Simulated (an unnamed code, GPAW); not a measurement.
# Accuracy in the optics of SnS

How far do the settings move the optical read-outs of SnS? The cell is first relaxed with the unnamed code.

Program: GPAW 26.7.0. Level of theory: DFT, PBE, plane-wave PAW (GPAW data sets), scalar-relativistic, RPA, optical limit. Results are calculated unless marked as measured.

## Step 1: The starting structure

The cell holds 4 atoms: 2 Sn and 2 S. Its edges and angles: a = 4.334 Å, b = 3.987 Å, c = 29.651 Å, α = 90.0°, β = 90.0°, γ = 90.0°. It derives from SnS. One layer cut from layered SnS. Vacuum lies along c. The height across the vacuum is the one that the program set for its solve, not the one typed.

## Step 2: Relaxation

Spectra hang on bond lengths, so the cell is first brought to its minimum.

This step: DFT, PBE, plane-wave PAW, default files, scalar-relativistic, relaxation (unnamed code).

File input.yaml:

```yaml
crystal:
  lattice:
    - [4.334, 0.0, 0.0]
    - [0.0, 3.987, 0.0]
    - [0.0, 0.0, 18.92544]
  atoms:
    - { symbol: Sn, position: [0.0, 0.0, 0.57728856] }
    - { symbol: Sn, position: [0.5, 0.5, 0.42271144] }
    - { symbol: S, position: [0.0991, 0.0, 0.44034696] }
    - { symbol: S, position: [0.5991, 0.5, 0.55965304] }
  periodic: [true, true, false]
kpoints:
  mp_grid: { grid: [5, 6, 1] }
scf:
  occupations: { method: fermi_dirac, width: 0.05 }
hamiltonian:
  xc: pbe
output:
  forces: true
  stress: true
relax:
  f_tol: 0.02
  max_steps: 50
  cell: {}
```

On the command line:

```console
dft run input.yaml --threads 1 --pin off --max-ram 4096MiB --backend cpu --events-out ev --progress --plain --runs-dir out
```

Numbers of over 12 decimals in the logs are rounded to 6 here.

Log:

```text
[...]
F+E_penalty+E_count = -13854.19526090 eV   max|allowed force component| = 9.492e-4 eV/Å   (the final SCF, on the basis selected at the relaxed cell)
  cell:  # Å, volume = 523.6438 Å³
    - [4.347715, 0.0, 0.0]
    - [0.0, 4.061976, 0.0]
    - [0.0, 0.0, 29.650880]
  atoms:
    - { symbol: Sn, position: [0.00636829, 0.0, 0.367400] }
    - { symbol: Sn, position: [0.506368, 0.5, 0.270876] }
    - { symbol: S, position: [0.092732, 0.0, 0.280854] }
    - { symbol: S, position: [0.592732, 0.5, 0.357422] }
[key lines of the parts left out:]
SCF converged after 6 iterations
Free energy (F): -13854.195261 eV
Fermi energy:    -3.846660 eV
P = ½ c Tr σ = -0.0094 N/m
```

Wall time 65 s (1 thread of Arm Neoverse V2, shared host); peak memory 0.55 GiB.

With the open boundary the program solves in a cell lengthened to 29.7 Å along the normal; volumes below are of that cell.

Relaxation path:

```tsv
step	energy less that of the first step (eV)	largest force component (eV/Å)	volume (Å³)
1	0.0000	0.1870	512.36
2	-0.0185	0.0864	521.58
3	-0.0214	0.0312	523.79
4	-0.0221	0.0089	525.23
5	-0.0223	0.0044	525.35
6	-0.0228	0.0008	523.64
7*	-0.0232	0.0009	523.64
```

Relaxation steps marked * repeat the geometry before them on a plane-wave basis chosen anew for their cell, so energy and pressure can jump there.

The run keeps the 4 symmetry operations that it works with, so distortions that break them were not tested.

```tsv
cell as run	before	after	change
a (Å)	4.334	4.348	+0.3 %
b (Å)	3.987	4.062	+1.9 %
```

The atoms that moved most (Å, along periodic axes as changes of fractional coordinates times the final cell, across vacuum about the mean position):

```tsv
atom	dx	dy	dz	length
Sn1	0.028	0.000	-0.032	0.042
Sn2	0.028	0.000	0.032	0.042
S4	-0.028	0.000	0.006	0.028
S3	-0.028	0.000	-0.006	0.028
```

The relaxed structure:

```cif
data_structure
_symmetry_space_group_name_H-M 'P 1'
_symmetry_Int_Tables_number 1
_cell_length_a 4.3477
_cell_length_b 4.0620
_cell_length_c 29.6509
_cell_angle_alpha 90.000
_cell_angle_beta 90.000
_cell_angle_gamma 90.000
_cell_volume 523.64
loop_
_atom_site_label
_atom_site_type_symbol
_atom_site_fract_x
_atom_site_fract_y
_atom_site_fract_z
_atom_site_occupancy
Sn1 Sn 0.00637 0.00000 0.36740 1
Sn2 Sn 0.50637 0.50000 0.27088 1
S3 S 0.09273 0.00000 0.28085 1
S4 S 0.59273 0.50000 0.35742 1
```

The relaxation ends with a largest force component of 9.5e-4 eV/Å.

## Step 3: Ground state

First the ground state: is it a metal or has it a gap?

This step: DFT, PBE, plane-wave PAW (GPAW data sets), scalar-relativistic, ground state (GPAW 26.7.0).

The cell differs from the one that the last finished run ended in (c 29.651 → 18.925 Å).

File gs.py:

```python
from ase import Atoms
from ase.dft.bandgap import bandgap
from gpaw import GPAW, PW, FermiDirac

atoms = Atoms(['Sn', 'Sn', 'S', 'S'],
              cell=[[4.34771507, 0.00000000, 0.00000000],
                    [0.00000000, 4.06197562, 0.00000000],
                    [0.00000000, 0.00000000, 18.92544000]],
              scaled_positions=[[0.00636829, 0.00000000, 0.57561320],
                                [0.50636829, 0.50000000, 0.42438680],
                                [0.09273171, 0.00000000, 0.44001970],
                                [0.59273171, 0.50000000, 0.55998030]],
              pbc=[True, True, False])
atoms.calc = GPAW(mode=PW(400), xc='PBE', kpts={'size': (5, 6, 1), 'gamma': True},
                  occupations=FermiDirac(0.05), maxiter=150, txt='gs.txt')
print('energy (eV)', atoms.get_potential_energy())
print('Fermi level (eV)', atoms.calc.get_fermi_level())
print('valence electrons', atoms.calc.get_number_of_electrons())
print('gap (eV)', bandgap(atoms.calc, output=None)[0])
print('direct gap (eV)', bandgap(atoms.calc, direct=True, output=None)[0])
atoms.calc.write('gs.gpw')
```

On the command line:

```console
OMP_NUM_THREADS=1 python gs.py
```

Log:

```text
__  _  _
 | _ |_)|_||  |
 |__||  | ||/\| - 26.7.0

Versions:
  Python: 3.12.14
  ASE:    3.29.0
  Numpy:  2.5.5
  Scipy:  1.18.1
  Libxc:  7.0.0

Input parameters:
  mode=PW(ecut=400.0),
  kpts=MonkhorstPack(size=(5, 6, 1), gamma=True),
  maxiter=150,
  occupations=Occupations(name='fermi-dirac', width=0.05, fixmagmom=False),
  xc=XC(name='PBE')

Diagonalizing LCAO Hamiltonian
Converting LCAO to pw mode
   .----------.
[...]
|         13 |        -6.043 |     2.000 |
[...]
|         24 |         2.920 |     0.000 |
|         25 |         3.229 |     0.000 |

Gap: 1.638 eV
Transition (v -> c):
  (s=0, k=8, n=19, [0.40, 0.00, 0.00]) -> (s=0, k=8, n=20, [0.40, 0.00, 0.00])
No difference between direct/indirect transitions
vacuum-level: 2.982  # V

--- standard output ---
energy (eV) -17.668810
Fermi level (eV) -0.874047
valence electrons 40.0
gap (eV) 1.637670
direct gap (eV) 1.637670
[key lines of the parts left out:]
Converged in 11 steps
Free energy:     -17.668810
dipole moment: (-21.285073, -26.803220, 0.000019)  # |e|*Ang
```

This step gave:

- energy: -17.67 eV
- Fermi energy: -0.8740 eV
- gap on the k-mesh: 1.638 eV
- direct gap on the mesh: 1.638 eV
- electrons: 40

There is a gap, 1.64 eV on this mesh (points off the mesh can give less), so no carriers' term is needed.

## Step 4: Bands for the response

The response needs many more empty bands than the density does.

This step: DFT, PBE, plane-wave PAW (GPAW data sets), scalar-relativistic, bands at fixed density (GPAW 26.7.0).

File nscf.py:

```python
from ase.dft.bandgap import bandgap
from gpaw import GPAW, FermiDirac

calc = GPAW('gs.gpw').fixed_density(kpts={'size': (14, 14, 1), 'gamma': True}, nbands=46, convergence={'bands': 40},
                                    occupations=FermiDirac(0.001), txt='nscf.txt')
print('gap (eV)', bandgap(calc, output=None)[0])
print('direct gap (eV)', bandgap(calc, direct=True, output=None)[0])
calc.write('full.gpw', mode='all')
```

On the command line:

```console
OMP_NUM_THREADS=1 python nscf.py
```

Log:

```text
Diagonalizing LCAO Hamiltonian
Converting LCAO to pw mode
convergence criteria:
- Maximum integral of absolute [eigenst]ate change: 4e-08 eV^2 / valence electron
maximum number of iterations: 150

SCF iterations
|iter     |      energy | eigst |  dens |
|iter:   1||             | +2.82 |       |
|iter:   2||             | +1.44 |       |
|iter:   3||             | +0.84 |       |
[...]
|iter:  15||             | -6.57 |       |
|iter:  16||             | -7.02 |       |
|iter:  17||             | -7.43c|       |
SCF steps: 17
  __  _  _
 | _ |_)|_||  |
 |__||  | ||/\| - 26.7.0

Versions:
  Python: 3.12.14
  ASE:    3.29.0
  Numpy:  2.5.5
  Scipy:  1.18.1
  Libxc:  7.0.0

Input parameters:
  mode=PW(ecut=400.0),
  convergence={'bands': 40},
  gpts=array([21, 20, 90]),
  kpts=MonkhorstPack(size=(14, 14, 1), gamma=True),
  maxiter=150,
  nbands=46,
  occupations=Occupations(name='fermi-dirac', width=0.001, fixmagmom=False),
  parallel={},
  xc=XC(name='PBE')

--- standard output ---
gap (eV) 1.549922
direct gap (eV) 1.713275
```

Read-outs, printed or worked out from the files:

* gap on the k-mesh: 1.550 eV
* direct gap on the mesh: 1.713 eV

## Step 5: Dielectric function, RPA

Local fields let the induced charge screen the field inside the cell, which as a rule lowers ε, most along directions where the density is uneven.

This step: DFT, PBE, plane-wave PAW (GPAW data sets), scalar-relativistic, RPA, optical limit (GPAW 26.7.0).

File df.py:

```python
from gpaw.response.df import DielectricFunction

df = DielectricFunction('full.gpw', frequencies={'type': 'nonlinear', 'domega0': 0.03, 'omega2': 8},
                        ecut=50,
                        eta=0.1,
                        nbands=40,
                        truncation='2D',
                        txt='df.txt')
for direction in ['x', 'y', 'z']:
    df.get_polarizability(xc='RPA', direction=direction, filename=f'df_{direction}.csv')
```

On the command line:

```console
OMP_NUM_THREADS=1 python df.py
```

Log:

```text
Using integrator: PointIntegrator
NonLinearFrequencyDescriptor(from 0.000 to 32.111 eV, 403 points)
Nonperiodic BCs:  [False False  True]
Using integrator: PointIntegrator
NonLinearFrequencyDescriptor(from 0.000 to 32.111 eV, 403 points)
Nonperiodic BCs:  [False False  True]

Calculating chi0 body with:
    Ground state adapter containing:
    Number of spins: 1
    Number of kpoints: 196
    Number of irreducible kpoints: 64
    Number of completely occupied states: 20
    Number of partially occupied states: 20

    Linear response parametrization:
    q_c: [0.0, 0.0, 0.0]
[...]
Calculating chi0 optical extensions with:
    Ground state adapter containing:
    Number of spins: 1
    Number of kpoints: 196
    Number of irreducible kpoints: 64
    Number of completely occupied states: 20
    Number of partially occupied states: 20

    Linear response parametrization:
    Number of frequency points: 403
    Planewave cutoff: 50.0
    Number of bands: 40
    Number of planewaves: 281
    Broadening (eta): 0.1
Integrating chi0 head and wings.

Symmetries of q_c:
    Direct symmetries (Uq -> q): 2
    Indirect symmetries (TUq -> q): 2
In total 4 allowed symmetries.

64 groups of equivalent kpoints. 67.346939% reduction.

Integral kind: spectral function wings
```

Read-outs, printed or worked out from the files:

```
static polarisability along x : 5.045 Å
strongest absorbance peak     : 3.568 eV
peak absorbance               : 16.55 %
```

Values under the direct gap are tails of Lorentzian lines. The absorbance of the free sheet by photon energy; read off at these points:

```tsv
photon energy (eV)	E ∥ x (%)	E ∥ y (%)
0.00	0	0
0.20	0.00295	0.00275
0.40	0.0122	0.0113
0.60	0.0296	0.0271
0.80	0.0589	0.0529
1.00	0.108	0.0939
1.20	0.200	0.162
1.40	0.415	0.287
1.60	1.32	0.572
1.80	2.96	1.71
2.00	4.06	4.14
2.20	6.04	6.53
2.40	9.58	9.92
2.51	13.3	14.1
2.55	13.2	14.2
2.60	12.7	13.7
2.80	9.55	10.2
3.00	9.93	11.1
3.20	15.2	15.5
3.34	13.9	16.4
3.40	14.4	16.1
3.55	16.5	14.2
3.60	16.4	13.8
3.80	13.7	15.0
4.00	11.8	14.7
4.20	10.7	11.5
4.33	11.9	10.7
4.40	11.4	10.7
4.60	8.99	9.90
4.80	9.11	11.2
5.00	9.40	10.8
5.20	8.44	8.79
5.40	8.08	8.42
5.60	7.63	8.27
5.80	7.08	7.09
6.00	6.67	7.44
6.20	6.86	8.69
6.40	7.08	8.68
6.60	7.72	8.55
6.80	9.28	9.70
```

## Step 6: Local-field cutoff, 100 eV

Local fields come from the short-wavelength part of the response; the cutoff sets how many plane waves describe it.

File df.py:

```python
from gpaw.response.df import DielectricFunction

df = DielectricFunction('full.gpw', frequencies={'type': 'nonlinear', 'domega0': 0.03, 'omega2': 8},
                        ecut=100,
                        eta=0.1,
                        nbands=40,
                        truncation='2D',
                        txt='df.txt')
for direction in ['z']:
    df.get_polarizability(xc='RPA', direction=direction, filename=f'df_{direction}.csv')
```

On the command line:

```console
OMP_NUM_THREADS=1 python df.py
```

Log:

```text
Using integrator: PointIntegrator
NonLinearFrequencyDescriptor(from 0.000 to 32.111 eV, 403 points)
Nonperiodic BCs:  [False False  True]
Using integrator: PointIntegrator
NonLinearFrequencyDescriptor(from 0.000 to 32.111 eV, 403 points)
Nonperiodic BCs:  [False False  True]

Calculating chi0 body with:
    Ground state adapter containing:
    Number of spins: 1
    Number of kpoints: 196
    Number of irreducible kpoints: 64
    Number of completely occupied states: 20
    Number of partially occupied states: 20

    Linear response parametrization:
    q_c: [0.0, 0.0, 0.0]
[...]
Calculating chi0 optical extensions with:
    Ground state adapter containing:
    Number of spins: 1
    Number of kpoints: 196
    Number of irreducible kpoints: 64
    Number of completely occupied states: 20
    Number of partially occupied states: 20

    Linear response parametrization:
    Number of frequency points: 403
    Planewave cutoff: 100.0
    Number of bands: 40
    Number of planewaves: 763
    Broadening (eta): 0.1
Integrating chi0 head and wings.

Symmetries of q_c:
    Direct symmetries (Uq -> q): 2
    Indirect symmetries (TUq -> q): 2
In total 4 allowed symmetries.

64 groups of equivalent kpoints. 67.346939% reduction.

Integral kind: spectral function wings
```

The Im polarisability per area has structure finer than the step of the table below, so its rows give means over 0.25 eV, whole bins alone (the curve runs from 0 to 6.99 eV). Peaks (eV: height): base run 5.125: 0.0645, 6.125: 0.0930; local-field cutoff, 100 eV 5.125: 0.0632, 6.125: 0.0923.

The runs together. Im polarisability per area against photon energy; means over each step:

```tsv
photon energy (eV)	base run (Å)	local-field cutoff, 100 eV (Å)
0.25	1.4e-4	1.4e-4
0.50	2.9e-4	2.9e-4
0.75	4.5e-4	4.4e-4
1.00	6.1e-4	6.1e-4
1.25	8.0e-4	8.0e-4
1.50	0.00103	0.00102
1.75	0.00133	0.00133
2.00	0.00188	0.00189
2.25	0.00369	0.00381
2.50	0.00526	0.00540
2.75	0.0101	0.0102
3.00	0.0184	0.0183
3.25	0.0213	0.0210
3.50	0.0204	0.0202
3.75	0.0208	0.0208
4.00	0.0239	0.0239
4.25	0.0299	0.0296
4.50	0.0323	0.0321
4.75	0.0400	0.0393
5.00	0.0551	0.0538
5.25	0.0527	0.0520
5.50	0.0591	0.0589
5.75	0.0840	0.0838
6.00	0.0889	0.0884
6.25	0.0904	0.0896
6.50	0.0748	0.0731
6.75	0.0642	0.0614
```

## Step 7: Fewer bands

The geometry of step 5 again, with the band count changed.

How many empty bands does the window need?

File df.py:

```python
from gpaw.response.df import DielectricFunction

df = DielectricFunction('full.gpw', frequencies={'type': 'nonlinear', 'domega0': 0.03, 'omega2': 8},
                        ecut=50,
                        eta=0.1,
                        nbands=26,
                        truncation='2D',
                        txt='df.txt')
for direction in ['x']:
    df.get_polarizability(xc='RPA', direction=direction, filename=f'df_{direction}.csv')
```

On the command line:

```console
OMP_NUM_THREADS=1 python df.py
```

Log:

```text
Using integrator: PointIntegrator
NonLinearFrequencyDescriptor(from 0.000 to 26.267 eV, 372 points)
Nonperiodic BCs:  [False False  True]
Using integrator: PointIntegrator
NonLinearFrequencyDescriptor(from 0.000 to 26.267 eV, 372 points)
Nonperiodic BCs:  [False False  True]

Calculating chi0 body with:
    Ground state adapter containing:
    Number of spins: 1
    Number of kpoints: 196
    Number of irreducible kpoints: 64
    Number of completely occupied states: 20
    Number of partially occupied states: 20

    Linear response parametrization:
    q_c: [0.0, 0.0, 0.0]
[...]
Calculating chi0 optical extensions with:
    Ground state adapter containing:
    Number of spins: 1
    Number of kpoints: 196
    Number of irreducible kpoints: 64
    Number of completely occupied states: 20
    Number of partially occupied states: 20

    Linear response parametrization:
    Number of frequency points: 372
    Planewave cutoff: 50.0
    Number of bands: 26
    Number of planewaves: 281
    Broadening (eta): 0.1
Integrating chi0 head and wings.

Symmetries of q_c:
    Direct symmetries (Uq -> q): 2
    Indirect symmetries (TUq -> q): 2
In total 4 allowed symmetries.

64 groups of equivalent kpoints. 67.346939% reduction.

Integral kind: spectral function wings
```

Read-outs, printed or worked out from the files:

- static polarisability along x: 4.801 Å
- strongest absorbance peak: 3.572 eV
- peak absorbance: 16.70 %

The runs together. Absorbance of the free sheet against photon energy; read off at these points:

```tsv
photon energy (eV)	base run (%)	fewer bands (%)
0.00	0	0
0.20	0.00295	0.00292
0.40	0.0122	0.0121
0.60	0.0296	0.0293
0.80	0.0589	0.0582
1.00	0.108	0.107
1.20	0.200	0.198
1.40	0.415	0.409
1.60	1.32	1.30
1.80	2.96	2.91
2.00	4.06	3.99
2.20	6.04	5.96
2.40	9.58	9.47
2.51	13.3	13.2
2.55	13.2	13.1
2.60	12.7	12.6
2.80	9.55	9.55
3.00	9.93	9.89
3.20	15.2	15.2
3.40	14.4	14.4
3.55	16.5	16.6
3.60	16.4	16.6
3.80	13.7	13.9
4.00	11.8	12.1
4.20	10.7	10.9
4.33	11.9	12.2
4.40	11.4	11.8
4.60	8.99	9.29
4.80	9.11	9.49
5.00	9.40	9.86
5.20	8.44	-
5.40	8.08	-
5.60	7.63	-
5.80	7.08	-
6.00	6.67	-
6.20	6.86	-
6.40	7.08	-
6.60	7.72	-
6.80	9.28	-
```

The static polarisability goes from 5.04 to 4.80 Å and the strongest peak stays at 3.57 eV.

## Step 8: A changed input

In this try the input is made faulty on purpose, to show what that does.

File df.py:

```python
from gpaw.response.df import DielectricFunction

df = DielectricFunction('full.gpw', frequencies={'type': 'nonlinear', 'domega0': 0.03, 'omega2': 8},
                        ecut=50,
                        eta=0.1,
                        nbands=40,
                        txt='df.txt')
for direction in ['z']:
    df.get_dielectric_function(xc='RPA', direction=direction, filename=f'df_{direction}.csv')
```

On the command line:

```console
OMP_NUM_THREADS=1 python df.py
```

Log:

```text
Using integrator: PointIntegrator
NonLinearFrequencyDescriptor(from 0.000 to 32.111 eV, 403 points)
Nonperiodic BCs:  [False False  True]
Using integrator: PointIntegrator
NonLinearFrequencyDescriptor(from 0.000 to 32.111 eV, 403 points)
Nonperiodic BCs:  [False False  True]

Calculating chi0 body with:
    Ground state adapter containing:
    Number of spins: 1
    Number of kpoints: 196
    Number of irreducible kpoints: 64
    Number of completely occupied states: 20
    Number of partially occupied states: 20

    Linear response parametrization:
    q_c: [0.0, 0.0, 0.0]
    Number of frequency points: 403
    Planewave cutoff: 50.0
    Number of bands: 40
    Number of planewaves: 281
    Broadening (eta): 0.1

Integrating chi0 body.

Symmetries of q_c:
    Direct symmetries (Uq -> q): 2
    Indirect symmetries (TUq -> q): 2
In total 4 allowed symmetries.

64 groups of equivalent kpoints. 67.346939% reduction.

Integral kind: spectral function

Calculating chi0 optical extensions with:
    Ground state adapter containing:
    Number of spins: 1
    Number of kpoints: 196
    Number of irreducible kpoints: 64
    Number of completely occupied states: 20
    Number of partially occupied states: 20

    Linear response parametrization:
    Number of frequency points: 403
    Planewave cutoff: 50.0
    Number of bands: 40
    Number of planewaves: 281
    Broadening (eta): 0.1
Integrating chi0 head and wings.

Symmetries of q_c:
    Direct symmetries (Uq -> q): 2
    Indirect symmetries (TUq -> q): 2
In total 4 allowed symmetries.

64 groups of equivalent kpoints. 67.346939% reduction.

Integral kind: spectral function wings
```

The run finished. A setting was moved off its sound value on purpose, so it serves as a test and not as the result.

The fault put into the input: no Coulomb truncation for a sheet.

The base run's input doesn't have this fault.

(Continued in part 2 of 2.)

[Machine, clock and banner lines and Python warnings are left out of the logs.]

[Logs are printed without paths, hosts, clocks, repeated set-up lines and the standing remarks that a program may print on its own settings, such as how far it seeks lower states.]

[Hosts, paths, dates, database ids (printed as entryN), source tags and the programs' standing remarks are cut or masked in the printed files.]
